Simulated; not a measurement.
## Preparing BiBrO (P4/nmm) as a host crystal

Aim: the runs on the perfect crystal BiBrO (P4/nmm) that a defect calculation needs first.

Method: plane-wave PAW DFT, PBEsol; single point of the host's primitive cell on a dense mesh, in the first sound run; inputs show where later runs differ.

This is a report of a sequence of runs, with most program output left out.

### Step 1. Set-up

The structure is tetragonal, space group P4/nmm (No. 129). The conventional cell has a = 3.905 Å, b = 3.905 Å, c = 8.339 Å, α = 90.00°, β = 90.00°, γ = 90.00°. Nearest to Bi lie 4 O at 2.32 Å and 4 Br at 3.16 Å. Br has 4 Bi at 3.16 Å nearest. O has 4 Bi at 2.32 Å nearest. Farther neighbours and most contacts between anions are not listed.

### Step 2. Primitive cell on a dense mesh

A dense mesh gives the host's converged energy, against which the supercell's sampling is tested.

dense/input.yaml

```yaml
crystal:
  lattice:
    - [3.9050752115, 0.0, 0.0]
    - [0.0, 3.9050752115, 0.0]
    - [0.0, 0.0, 8.3389977327]
  atoms:
    - { symbol: Bi, position: [0.0, 0.5, 0.849602579] }
    - { symbol: Bi, position: [0.5, 0.0, 0.150397421] }
    - { symbol: Br, position: [0.5, 0.0, 0.6641212579] }
    - { symbol: Br, position: [0.0, 0.5, 0.3358787421] }
    - { symbol: O, position: [0.0, 0.0, 0.0] }
    - { symbol: O, position: [0.5, 0.5, 0.0] }
basis:
  ecutwfc: 420
  xc_grid: 2
hamiltonian:
  xc: pbesol
kpoints:
  mp_grid: { grid: [7, 7, 4] }
scf:
  occupations: { method: fermi_dirac, width: 0.01 }
  max_iter: 80
```

Started as:

```console
> dft run input.yaml --threads 4 --pin off --max-ram 15073MiB --backend cpu --events-out ev --progress --plain --runs-dir out
```

The job ended after 1.7 s (4 threads of Arm Neoverse V1, shared host; peak memory 0.46 GiB).

### Step 3. Self-consistent run

This step: plane-wave PAW DFT, PBEsol; single point of the defect-free supercell, a test of its k-points.

System of this step: BiBrO (P4/nmm). The cell holds 144 atoms: 48 Bi, 48 Br and 48 O. Its edges and angles: a = 11.715 Å, b = 15.620 Å, c = 16.678 Å, α = 90.0°, β = 90.0°, γ = 90.0°.

pristine.sampling/input.yaml

```yaml
crystal:
  lattice:
    - [11.7152256344, 0.0, 0.0]
    - [0.0, 15.6203008459, 0.0]
    - [0.0, 0.0, 16.6779954654]
  atoms:
    - { symbol: Bi, position: [0.0, 0.125, 0.4248012895] }
    - { symbol: Bi, position: [0.1666666667, 0.0, 0.0751987105] }
    - { symbol: Br, position: [0.1666666667, 0.0, 0.332060629] }
    - { symbol: Br, position: [0.0, 0.125, 0.167939371] }
    - { symbol: O, position: [0.0, 0.0, 0.0] }
    - { symbol: O, position: [0.1666666667, 0.125, 0.0] }
    - { symbol: Bi, position: [0.0, 0.125, 0.9248012895] }
    - { symbol: Bi, position: [0.1666666667, 0.0, 0.5751987105] }
    - { symbol: Br, position: [0.1666666667, 0.0, 0.832060629] }
    - { symbol: Br, position: [0.0, 0.125, 0.667939371] }
    - { symbol: O, position: [0.0, 0.0, 0.5] }
    - { symbol: O, position: [0.1666666667, 0.125, 0.5] }
    - { symbol: Bi, position: [0.0, 0.375, 0.4248012895] }
    - { symbol: Bi, position: [0.1666666667, 0.25, 0.0751987105] }
    - { symbol: Br, position: [0.1666666667, 0.25, 0.332060629] }
    - { symbol: Br, position: [0.0, 0.375, 0.167939371] }
    - { symbol: O, position: [0.0, 0.25, 0.0] }
    - { symbol: O, position: [0.1666666667, 0.375, 0.0] }
    - { symbol: Bi, position: [0.0, 0.375, 0.9248012895] }
    - { symbol: Bi, position: [0.1666666667, 0.25, 0.5751987105] }
    - { symbol: Br, position: [0.1666666667, 0.25, 0.832060629] }
    - { symbol: Br, position: [0.0, 0.375, 0.667939371] }
    - { symbol: O, position: [0.0, 0.25, 0.5] }
    - { symbol: O, position: [0.1666666667, 0.375, 0.5] }
    - { symbol: Bi, position: [0.0, 0.625, 0.4248012895] }
    - { symbol: Bi, position: [0.1666666667, 0.5, 0.0751987105] }
    - { symbol: Br, position: [0.1666666667, 0.5, 0.332060629] }
    - { symbol: Br, position: [0.0, 0.625, 0.167939371] }
    - { symbol: O, position: [0.0, 0.5, 0.0] }
    - { symbol: O, position: [0.1666666667, 0.625, 0.0] }
[... 108 atom lines left out ...]
    - { symbol: Bi, position: [0.6666666667, 0.875, 0.9248012895] }
    - { symbol: Bi, position: [0.8333333333, 0.75, 0.5751987105] }
    - { symbol: Br, position: [0.8333333333, 0.75, 0.832060629] }
    - { symbol: Br, position: [0.6666666667, 0.875, 0.667939371] }
    - { symbol: O, position: [0.6666666667, 0.75, 0.5] }
    - { symbol: O, position: [0.8333333333, 0.875, 0.5] }
basis:
  ecutwfc: 420
  xc_grid: 2
hamiltonian:
  xc: pbesol
kpoints:
  mp_grid: { grid: [1, 1, 1] }
scf:
  occupations: { method: fermi_dirac, width: 0.01 }
  max_iter: 80
```

The job ended after 68 s (4 threads; peak memory 5.3 GiB; 4.4 min of CPU time).

Numbers from this step:

| Item | Value |
| --- | --- |
| energy over dense mesh | 0.005384 eV/atom |

### Step 4. Defect free supercell relaxed from its symmetric sites

This cell, the one that will hold the defects, is built from the relaxed host. Its coarser k-points can move the atoms a little, so it is relaxed from the symmetric sites, as the reference for the test of stability.

This step: plane-wave PAW DFT, PBEsol; relaxation of the defect-free supercell from its symmetric sites.

pristine.symmetric/input.yaml, as its differences from pristine.sampling/input.yaml of step 3:

```diff
@@ -53 +53,12 @@
   max_iter: 80
+output:
+  forces: true
+relax:
+  f_tol: 0.01
+  max_steps: 60
+  escape_saddle: false
+checkpoint:
+  write: "../pristine.symmetric.run"
+  compress: false
+  write_wavefunctions: false
+  write_every: 100000
```

Elapsed: 3.1 min, on 4 threads; peak memory 5.4 GiB.

Hardly anything moved in the relaxation; the energy changed by under 0.2 meV an atom.

### Step 5. Defect free supercell relaxed from displaced atoms

This step: plane-wave PAW DFT, PBEsol; relaxation of the defect-free supercell from random displacements, a test of the host's stability.

pristine.rattled/input.yaml, as its differences from pristine.symmetric/input.yaml of step 4:

```diff
@@ -57,6 +57,6 @@
   f_tol: 0.01
-  max_steps: 60
-  escape_saddle: false
+  max_steps: 120
+  random_displacement: { amplitude: 0.08, seed: 57 }
 checkpoint:
-  write: "../pristine.symmetric.run"
+  write: "../pristine.rattled.run"
   compress: false
```

Wall time 9.3 min (4 threads); peak memory 5.5 GiB.

The steps of the relaxation:

| step | energy less that of the first step (eV) | largest force component (eV/Å) |
| --- | --- | --- |
| 1 | 0.0000 | 1.3145 |
| 2 | -1.5004 | 1.2001 |
| 3 | -3.0344 | 0.0359 |
| 4 | -3.0344 | 0.0358 |
| 5 | -2.7402 | 0.4562 |
| 6 | -3.0405 | 0.0197 |
| 7 | -3.0412 | 0.0100 |
| 8 | -3.0413 | 0.0081 |

Relaxation step 5 was tried and not accepted.

The relaxation ends 21 meV an atom lower than the displaced start, with a largest force component of 0.0081 eV/Å.

### Step 6. Results

```yaml
supercell_relaxed_in_its_symmetry_less_the_displaced_and_relaxed_one: 0.000 eV
energy_an_atom_at_the_zone_centre_alone_less_that_on_the_dense_mesh: 0.005 eV
```

In words: Step 5: The energy fell by 3.041 eV from the randomly displaced start; the atoms end within 0.005 Å of the sites as typed, once the mean shift is taken out. The displaced cell ends within 0.01 eV of the symmetric one relaxed in its symmetry, so no lower structure shows in this supercell. All at zero temperature.

[Logs are printed without paths, hosts, clocks, repeated set-up lines and the standing remarks that a program may print on its own settings, such as how far it seeks lower states.]

[Hosts, paths, dates, database ids (printed as entryN), source tags and the programs' standing remarks are cut or masked in the printed files.]

[Runs of the host that timed out are not shown.]

[For some hosts the program warned that the k-mesh of the response run may be too coarse for force constants and the static dielectric constant; such warnings are not always shown.]

[The program warned that the k-mesh of a response run behind this text may be too coarse: force constants, and the static dielectric constant and all else formed from them, are not shown converged.]
